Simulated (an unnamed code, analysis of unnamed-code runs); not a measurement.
# The substitutional impurity In_Li in LiF (Fm-3m) at charge 0, part 2 of 2

Aim: the structure, spin and electronic states of In_Li in LiF (Fm-3m) with charge 0. The model is a cell of 64 host atoms with 1 Li taken out and 1 In put in.

unnamed code; plane-wave PAW DFT, PBE; relaxation and single points of a defect supercell.

So far: The starting structure; Geometry, PBE.

## (3) Single point on the relaxed structure

Level of this step: plane-wave PAW DFT, PBE; single point of a neutral defect supercell on the structure relaxed with PBE (unnamed code).

This run also reports how far each state near the gap is spread.

q0.point/input.yaml reads:

```yaml
crystal:
  checkpoint: "../q0.relax_smeared.run"
  host: checkpoint
basis:
  ecutwfc: 420
  xc_grid: 2
hamiltonian:
  xc: pbe
kpoints:
  mp_grid: { grid: [1, 1, 1] }
scf:
  occupations: { method: fermi_dirac, width: 0.01 }
  max_iter: 60
output:
  forces: true
  eigenvalues: true
  charged_corrections:
    epsilon: 2.05
    static_epsilon: 11.08
    defect_position: [0.5, 0.5, 0.5]
  eigenstates: { localisation: true }
  populations: true
  band_densities: [{ bands: [v1, v1] }, { bands: [c1, c1] }]
  write_density: true
  write_potential: true
  volumetric_format: npy
  elf: true
checkpoint:
  read: "../q0.relax_smeared.run"
  write: "../q0.point.run"
  compress: false
  write_wavefunctions: false
  write_every: 100000
```

The run is started by

```
$ dft run input.yaml --threads 4 --pin off --max-ram 7536MiB --backend cpu --events-out ev --progress --plain --runs-dir out
```

Numbers of over 12 decimals in the logs are rounded to 6 here.

Output:

```text
[...]
crystal.checkpoint: the structure is that of <dir>, a `relax` run, at its step 8: its result, under pbe at a charge of 0 e; 64 atoms read, 0 with a starting moment; crystal.structure_sha256 for this input is
[...]
Crystal: 64 atoms, lattice volume = 538.353 Å³
Basis set: ecut = 420 eV, 10443 PW (Γ), exchange–correlation on 120×120×120 points (8 copies of the dense FFT grid, shifted against one another)
Bands: 229, of which v1, the nominal top of the filled ones, is band 165 counted from 1 (164 counted from 0)
Symmetry: 1 space group operations
[...]
k-points: 1
[...]
Stability of the state it starts from, as read at its close in the unpolarized treatment: not read negative (Ritz values of 1 − χ₀K, real part plus size of imaginary part, from 1.0 to 1.1, by its mixing steps under no symmetry)
[...]
SCF iter   1: F=—  HF=-37904.148372 eV  |F-HF|=—  |Δ(HF+E_count)|=         —  Δρ=1.59e-6  dr2=9.74e-9  ethr=9.34e-12  ⟨swp⟩=4.0  Hψ=552  notcnv=0
[...]
SCF iter   2: F=-37904.148372 eV  HF=-37904.148372 eV  |F-HF|=1.37e-9  |Δ(HF+E_count)|=   1.43e-9  Δρ=6.68e-7  dr2=2.36e-9  ethr=2.95e-12  ⟨swp⟩=6.0  Hψ=907  notcnv=0
SCF 1 converged in 2 iterations: F = -37904.148372 eV  dr2 = 2.36e-9
[...]
SCF converged after 2 iterations
Free energy (F): -37904.148372 eV
[...]
Internal energy: -37904.148372 eV  (E = F + TS)
E sigma→0 (E₀):  -37904.148372 eV
Fermi energy:    7.729547 eV
[...]
--- Forces (eV/Å), atoms counted from 1 ---
  atom   1  Li    -0.00025317     0.00006595    -0.00018593
  atom   2  Li     0.00013650    -0.00015424     0.00012957
  [... 28 atoms left out ...]
  atom  31  F      0.00043501    -0.00255635     0.00019309
  [... 10 atoms left out ...]
  atom  42  Li    -0.00011233     0.00046568    -0.00002499
  [... 1 atom left out ...]
  atom  44  Li    -0.00009031     0.00053555    -0.00014253
  [... 1 atom left out ...]
  atom  46  F     -0.00109438     0.00138315    -0.00110094
  [... 6 atoms left out ...]
  atom  53  F      0.00019524    -0.00239722     0.00003752
  [... 3 atoms left out ...]
  atom  57  In     0.00250965    -0.00029166     0.00245115
  [... 1 atom left out ...]
  atom  59  Li    -0.00043706    -0.00033363    -0.00040568
  [... 1 atom left out ...]
  atom  61  F     -0.00078829    -0.00092396     0.00030997
  atom  62  F      0.00100715     0.00233632     0.00089467
  atom  63  F      0.00036489    -0.00062741    -0.00100794
  [... 1 atom left out ...]
  max |Σ_I F_I| component: 4.35e-4 eV/Å
--- Band table (eV) ---
[...]
--- Löwdin populations: 64 sites ---
  site symbol       q [e]
     0     Li      2.2196
     1     Li      2.2171
  [... 28 atoms left out ...]
    30      F      7.6665
  [... 10 atoms left out ...]
    41     Li      2.2199
  [... 1 atom left out ...]
    43     Li      2.2199
  [... 1 atom left out ...]
    45      F      7.6565
  [... 6 atoms left out ...]
    52      F      7.6665
  [... 3 atoms left out ...]
    56     In     12.5980
  [... 1 atom left out ...]
    58     Li      2.2199
  [... 1 atom left out ...]
    60      F      7.6565
    61      F      7.6660
    62      F      7.6565
  [... 1 atom left out ...]
  spilling = 0.005462 (of n_electrons = 330.000000)
--- Band densities, each state counted as filled ---
  window                                       electrons  max residual (eV)  cut levels
  bands: [v1, v1]                               2.000000            8.0e-10           0
  bands: [c1, c1]                               2.000000             2.3e-5           0
```

Wall time 2.3 s (4 threads of Arm Neoverse V2, shared host); peak memory 0.67 GiB; 7.7 s of CPU time.

From eigenstates.tsv, first k-point; energies on the run's zero. The participation number counts the atoms that a state is spread over, of 64; bands count from 0.

```tsv
spin	band	energy (eV)	occupation	participation	largest share on	share
both	159	1.178	2.00	20.3	F22	0.11
both	160	1.264	2.00	31.6	F6	0.05
both	161	1.274	2.00	10.5	F47	0.12
both	162	1.396	2.00	12.5	F14	0.13
both	163	1.403	2.00	11.2	F29	0.17
both	164	5.572	2.00	5.0	In57	0.40
both	165	9.888	0.00	9.6	In57	0.27
both	166	10.008	0.00	9.7	In57	0.27
both	167	10.022	0.00	9.7	In57	0.27
both	168	10.644	0.00	57.8	In57	0.03
both	169	11.805	0.00	44.0	F24	0.04
```

Under PBE at the zone centre alone, the highest filled state is spread over 5 of 64 atoms, and the lowest empty one, 4.32 eV above it, is spread over 10 of 64 atoms.

Löwdin populations of the atoms near the centre, and their excess over far atoms of the same element, which can also hold differences between inequivalent host sites (the log counts sites from 0):

```tsv
atom	distance from the centre (Å)	electrons	excess
In57	0.24	12.598	-
F63	2.21	7.656	-0.070
F46	2.21	7.657	-0.070
F61	2.21	7.656	-0.070
F62	2.46	7.666	-0.060
F53	2.46	7.666	-0.060
F31	2.46	7.667	-0.060
Li44	2.96	2.220	0.002
```

Smooth density of the highest filled band in the ac plane at fractional y = 0.500, through the centre, with atoms of Li and F and In within 0.45 Å of it.

Ten even steps from '_' (-0.15 Å⁻³) to '@' (0.44 Å⁻³), each cell a mean:
```
::::::::::::::::::::::::::::::::::::::::::::::
::::::::::::::::::::::::::::::::::::::::::::::
::::::::::::::::::::::::::::::::::::::::::::::
::::::::::::::::::::::----::::::::::::::::::::
::::::::::::::::::::::----::::::::::::::::::::
::::::::::::::::::::--****::::::::::::::::::::
::::::::::::::::::::::==--::::::::::::::::::::
::::::::::::::::::::::::::::::::::::::::::::::
::::::::::::::::::--------::::::::::::::::::::
::::::--::--::::--======----::::::::::::::::::
::::--====@@==::--==--::------::--**----::::::
::::::----%%--::--==..__::==--::==**----::::::
::::::::::--::::====::..--==--::::--::::::::::
::::::::::::::--============--::::::::::::::::
::::::::::::::----====------::::::::::::::::::
::::::::::::::::----::::::::::::::::::::::::::
::::::::::::::::::::::--==::::::::::::::::::::
::::::::::::::::::::--%%@@--::::::::::::::::::
::::::::::::::::::::::--==::::::::::::::::::::
::::::::::::::::::::::--==--::::::::::::::::::
::::::::::::::::::::::::--::::::::::::::::::::
::::::::::::::::::::::::::::::::::::::::::::::
::::::::::::::::::::::::::::::::::::::::::::::
```
Columns run along a (8.1 Å), rows up along c (8.1 Å). Atoms in or near the plane, at fractional coordinates: Li at (0.00, 0.00), Li at (0.24, 0.24), F at (0.00, 0.25), F at (0.25, 0.00), Li at (0.99, 0.49), Li at (0.23, 0.76), F at (0.00, 0.76), F at (0.20, 0.52), Li at (0.49, 0.99), Li at (0.76, 0.23), F at (0.52, 0.20), F at (0.76, 0.00), In at (0.48, 0.48), Li at (0.76, 0.76) and more.

Smooth density of the lowest empty band in the ac plane at fractional y = 0.500, through the centre, with atoms of Li and F and In within 0.45 Å of it.

Ten steps, logarithmic in the rise over the least value, from '_' (0.00 Å⁻³) to '@' (0.22 Å⁻³), each cell a mean:
```
__________--::____......__________..__________
__________..____..::::::::....________________
______________..::::------::..________________
____________....::::--====......______________
..__________..::::....++++::__..__::::________
________....__::::__++@@@@++..::::::::______..
________..____..::..--####----==--::__________
______....____..::----====++++++==::....______
______....____..--==**####%%##++--..__......__
______..::..____::==++**%%%%%%++--++::::::..__
..____::##**::____..==####%%##==##@@++==--::__
::..__==%%##--::--..**%%##**##==##@@++==--::..
______::==----++++==****==++**----++..----::..
__________::++**##**==....====--..__..::::::..
________::==**######++--__::--::::::::::::..__
________..--++**##**++::____......::::....____
..______..::==++**++------__________....____::
..____..--==::--==::--##**..______..______..--
____....::--....::__==%%##::........__________
______......________::==::......______________
________..____________________________________
______________________..______________________
__________....________::..__________..________
```
Columns run along a (8.1 Å), rows up along c (8.1 Å). Atoms in or near the plane, at fractional coordinates: Li at (0.00, 0.00), Li at (0.24, 0.24), F at (0.00, 0.25), F at (0.25, 0.00), Li at (0.99, 0.49), Li at (0.23, 0.76), F at (0.00, 0.76), F at (0.20, 0.52), Li at (0.49, 0.99), Li at (0.76, 0.23), F at (0.52, 0.20), F at (0.76, 0.00), In at (0.48, 0.48), Li at (0.76, 0.76) and more.

Electrostatic potential energy in the ac plane at fractional y = 0.500, through the centre, with atoms of Li and F and In within 0.45 Å of it. With pseudopotentials it is smooth inside the atoms' cores, unlike the true potential.

Ten even steps from '_' (-38 eV) to '@' (8 eV), each cell a mean:
```
--++%%@@==____++@@%%==::==##@@@@==____**@@##==
##%%@@@@%%****@@@@@@##**##@@@@@@%%++**@@@@@@##
@@@@@@@@@@@@@@@@@@@@@@%%%%@@@@@@@@@@@@@@@@@@@@
++%%@@@@%%####@@@@@@%%====%%@@@@%%####@@@@@@**
__--@@%%++--==##@@@@==____==@@%%++--==##@@**__
__::%%%%==..--##@@@@==____==@@%%==..--##@@++__
--**@@@@**==++%%@@@@%%====%%@@@@**==++%%@@%%==
@@@@@@@@@@%%%%@@@@@@@@@@@@@@@@@@@@%%%%@@@@@@@@
@@@@@@@@@@@@@@@@@@@@%%%%%%@@@@@@@@@@@@@@@@@@@@
##@@@@**::--%%@@@@**==--==##@@@@%%====%%@@@@##
==##%%--____++@@%%--____..==%%@@==____==%%##==
::**%%==__..**@@##::______--%%@@==____==%%**::
==##@@%%****@@@@##--______==%%@@%%====%%@@##==
%%@@@@@@@@@@@@@@%%**--::--**@@@@@@@@@@@@@@@@%%
@@@@@@@@@@@@@@@@@@%%####%%@@@@@@@@@@@@@@@@@@@@
==##@@@@%%**##%%@@@@@@@@@@@@@@@@%%####@@@@@@++
__--%%%%++--==##@@@@@@**++%%@@%%++--==##@@**__
__::%%%%==..--**@@@@**..__--@@%%==..--##@@**__
--**@@@@**==++%%@@@@**____::@@@@**==++%%@@%%==
@@@@@@@@@@%%%%@@@@@@%%==--**@@@@@@%%%%@@@@@@@@
%%@@@@@@@@%%%%@@@@@@@@%%%%@@@@@@@@%%@@@@@@@@%%
==**@@@@**::--##@@@@##**##@@@@@@**::--%%@@%%++
..==%%@@--____==@@%%==::==##@@@@--____++@@##--
```
Columns run along a (8.1 Å; values clipped at the 3rd and 97th percentile), rows up along c (8.1 Å). Atoms in or near the plane, at fractional coordinates: Li at (0.00, 0.00), Li at (0.24, 0.24), F at (0.00, 0.25), F at (0.25, 0.00), Li at (0.99, 0.49), Li at (0.23, 0.76), F at (0.00, 0.76), F at (0.20, 0.52), Li at (0.49, 0.99), Li at (0.76, 0.23), F at (0.52, 0.20), F at (0.76, 0.00), In at (0.48, 0.48), Li at (0.76, 0.76) and more.

## (4) A variation

A result that moves with a numerical setting isn't converged in it, so settings are changed against the first run's last step.

q0.try0/input.yaml reads:

```yaml
crystal:
  lattice:
    - [8.13496564, 0.0, 0.0]
    - [0.0, 8.13496564, 0.0]
    - [0.0, 0.0, 8.13496564]
  atoms:
    - { symbol: Li, position: [4.921e-05, 0.00085913, 0.0002777] }
    - { symbol: Li, position: [-0.00138294, 0.24607995, 0.25081651] }
[... 9 atom lines left out ...]
    - { symbol: Li, position: [0.23194207, 0.2447927, 0.50448694] }
[... 18 atom lines left out ...]
    - { symbol: F, position: [0.19835459, 0.48195259, 0.52019738] }
[... 2 atom lines left out ...]
    - { symbol: Li, position: [0.50425533, 0.2447754, 0.23217211] }
[... 7 atom lines left out ...]
    - { symbol: Li, position: [0.50331093, 0.24272741, 0.75812328] }
[... 1 atom line left out ...]
    - { symbol: Li, position: [0.75789063, 0.24272266, 0.50354944] }
[... 1 atom line left out ...]
    - { symbol: F, position: [0.51026968, 0.22902462, 0.51050788] }
[... 6 atom lines left out ...]
    - { symbol: F, position: [0.51996286, 0.48191281, 0.19860327] }
[... 3 atom lines left out ...]
    - { symbol: In, position: [0.48268626, 0.51712004, 0.48291556] }
[... 1 atom line left out ...]
    - { symbol: Li, position: [0.75802129, 0.49778145, 0.75825488] }
[... 1 atom line left out ...]
    - { symbol: F, position: [0.51015029, 0.49139528, 0.77125173] }
    - { symbol: F, position: [0.51943791, 0.80127112, 0.5196659] }
    - { symbol: F, position: [0.77100729, 0.49136844, 0.51041101] }
    - { symbol: F, position: [0.75378467, 0.75326147, 0.75402028] }
  host:
    repeats: [2, 2, 2]
    atoms:
      - { symbol: Li, position: [0.0, 0.0, 0.0] }
      - { symbol: Li, position: [0.0, 0.5, 0.5] }
      # ... 6 more atoms of the perfect host
basis:
  ecutwfc: "350 eV"
  xc_grid: 2
hamiltonian:
  xc: pbe
kpoints:
  mp_grid: { grid: [1, 1, 1] }
scf:
  occupations: { method: gaussian, width: 0.05 }
  max_iter: 60
output:
  forces: true
  eigenvalues: true
  charged_corrections:
    epsilon: 2.05
    static_epsilon: 11.08
    defect_position: [0.5, 0.5, 0.5]
```

Output:

```text
[...]
Warning: basis.ecutwfc = 350 eV is below the records' recommended 420 eV, and the density's cutoff is lower with it unless basis.ecutrho_ratio is high enough to keep the records' density cutoff: compare with a run at a higher cutoff
[...]
Crystal: 64 atoms, lattice volume = 538.353 Å³
Basis set: ecut = 350 eV, 8025 PW (Γ), exchange–correlation on 100×100×100 points (8 copies of the dense FFT grid, shifted against one another)
Bands: 229, of which v1, the nominal top of the filled ones, is band 165 counted from 1 (164 counted from 0)
Symmetry: 1 space group operations
[...]
k-points: 1
[...]
SCF iter   1: F=—  HF=-37900.661709 eV  |F-HF|=—  |Δ(HF+E_count)|=         —  Δρ=8.86e-3  dr2=2.00e-1  ethr=1.77e-3  ⟨swp⟩=6.0  Hψ=981  notcnv=0  defer=22
[...]
SCF iter   3: F=—  HF=-37900.634057 eV  |F-HF|=—  |Δ(HF+E_count)|=   1.25e-3  Δρ=1.45e-3  dr2=9.65e-3  ethr=1.54e-5  ⟨swp⟩=2.0  Hψ=270  notcnv=0  defer=22
automatic band count: iteration 3 solves 191 bands in place of 229: the levels show a gap, and the empty bands left out lie too high to hold charge; the band table lists the bands solved (type scf.n_extra_bands for more)
SCF iter   4: F=—  HF=-37900.632442 eV  |F-HF|=—  |Δ(HF+E_count)|=   1.61e-3  Δρ=3.02e-4  dr2=4.09e-4  ethr=2.93e-6  ⟨swp⟩=2.0  Hψ=271  notcnv=0  defer=22
[...]
SCF iter  10: F=-37900.639345 eV  HF=-37900.639345 eV  |F-HF|=3.35e-10  |Δ(HF+E_count)|=   5.40e-8  Δρ=1.11e-6  dr2=6.95e-9  ethr=3.03e-11  ⟨swp⟩=10.0  Hψ=842  notcnv=0
SCF 1 converged in 10 iterations: F = -37900.639345 eV  dr2 = 6.95e-9
[...]
SCF converged after 10 iterations
Free energy (F): -37900.639345 eV
[...]
Internal energy: -37900.639345 eV  (E = F + TS)
E sigma→0 (E₀):  -37900.639345 eV
Fermi energy:    7.724968 eV
[...]
--- Forces (eV/Å), atoms counted from 1 ---
  atom   1  Li    -0.00039158     0.00006998    -0.00035740
  atom   2  Li     0.00022966     0.00053216     0.00039922
  [... 28 atoms left out ...]
  atom  31  F     -0.01539561    -0.00403672     0.00197047
  [... 10 atoms left out ...]
  atom  42  Li    -0.00036395     0.00015638     0.00040065
  [... 1 atom left out ...]
  atom  44  Li     0.00031931     0.00022074    -0.00039881
  [... 1 atom left out ...]
  atom  46  F     -0.00677872    -0.00139550    -0.00677352
  [... 6 atoms left out ...]
  atom  53  F      0.00198872    -0.00388941    -0.01578650
  [... 3 atoms left out ...]
  atom  57  In     0.00215040    -0.00004403     0.00208991
  [... 1 atom left out ...]
  atom  59  Li     0.00003627    -0.00011298     0.00008414
  [... 1 atom left out ...]
  atom  61  F     -0.00676327     0.00492137     0.00249962
  atom  62  F      0.00249569     0.01692014     0.00238627
  atom  63  F      0.00255488     0.00522552    -0.00697862
  [... 1 atom left out ...]
  max |Σ_I F_I| component: 2.89e-3 eV/Å
--- Band table (eV) ---
[...]
```

Elapsed: 3.1 s, on 4 threads; peak memory 0.57 GiB; 11 s of CPU time.

The run converged with other settings, drawn as a test and not checked for convergence; the results below rest on the first set.

What was changed: scf.occupations.method = "gaussian" (was "fermi_dirac"), scf.occupations.width = 0.05 (was 0.01) and basis.ecutwfc = "350 eV" (was 420).

Its energy stands 3.509 eV above that of the sound run.

From the caveats of place-levels on the PBE run of this state at the zone centre alone, each cut to its opening words:

- charge 0: its only k-point is the zone centre, where a defect's energies can be off by tenths of an eV or more
- charge 0: its alignment with the host at atomic sites is doubtful: the mean over the far sites moves by -0.0838 eV from their farther parts to their nearer, more than [...]
- charge 0: the far atoms show a dipole or second moment of the defect's charge, for which the correction takes or leaves out 0.162 eV: further moments aren't read, and [...]

## (5) Results

```yaml
charge: 0
total_moment: none, the run has no spin polarisation
energy_gained_in_the_first_finished_relaxation_of_this_state_as_set_up: 5.18 eV, from the randomly displaced start
largest_displacement_from_the_ideal_sites: 0.48 Å
neighbours_of_in57: F 2.35, F 2.35, F 2.35, F 2.37, F 2.37, F 2.37 Å
move_of_in57_off_its_site: 0.24 Å
highest_filled_state_at_the_first_k_point: spread over 5 of 64 atoms
lowest_empty_state_at_the_first_k_point: 4.32 eV above it, spread over 10 of 64 atoms
```

**Reading.** At charge 0 the cell relaxes by 5.18 eV from its start (a figure that depends in part on that start) in its first finished relaxation; after the last one (PBE) atoms stand up to 0.48 Å from the ideal sites; at the first k-point the highest filled state is spread over 5 of 64 atoms and the lowest empty one lies 4.32 eV above it. place-levels (PBE) holds charge 0 at 0 μB, and puts (+1/0) at 4.45 eV above the valence top, with a gap of 8.83 eV. The energy fell by 5.180 eV from the randomly displaced start; against the sites as typed, F53 ends farthest off, by 0.48 Å, once the mean shift is taken out. What this leaves open: sampling at the zone centre alone can move energies of charged and open-shell states by tenths of an eV or more in cells of this size; the images are only 8.1 Å apart; PBE makes the gap too small and tends to spread out bound carriers; spin–orbit coupling, which can matter with heavy atoms, is left out.

[Logs are printed without paths, hosts, clocks, repeated set-up lines and the standing remarks that a program may print on its own settings, such as how far it seeks lower states.]

[Hosts, paths, dates, database ids (printed as entryN), source tags and the programs' standing remarks are cut or masked in the printed files.]

[A defect's name tells the site on which it was built; relaxed atoms can leave that site.]

[For some hosts the program warned that the k-mesh of the response run may be too coarse for force constants and the static dielectric constant; such warnings are not shown here.]
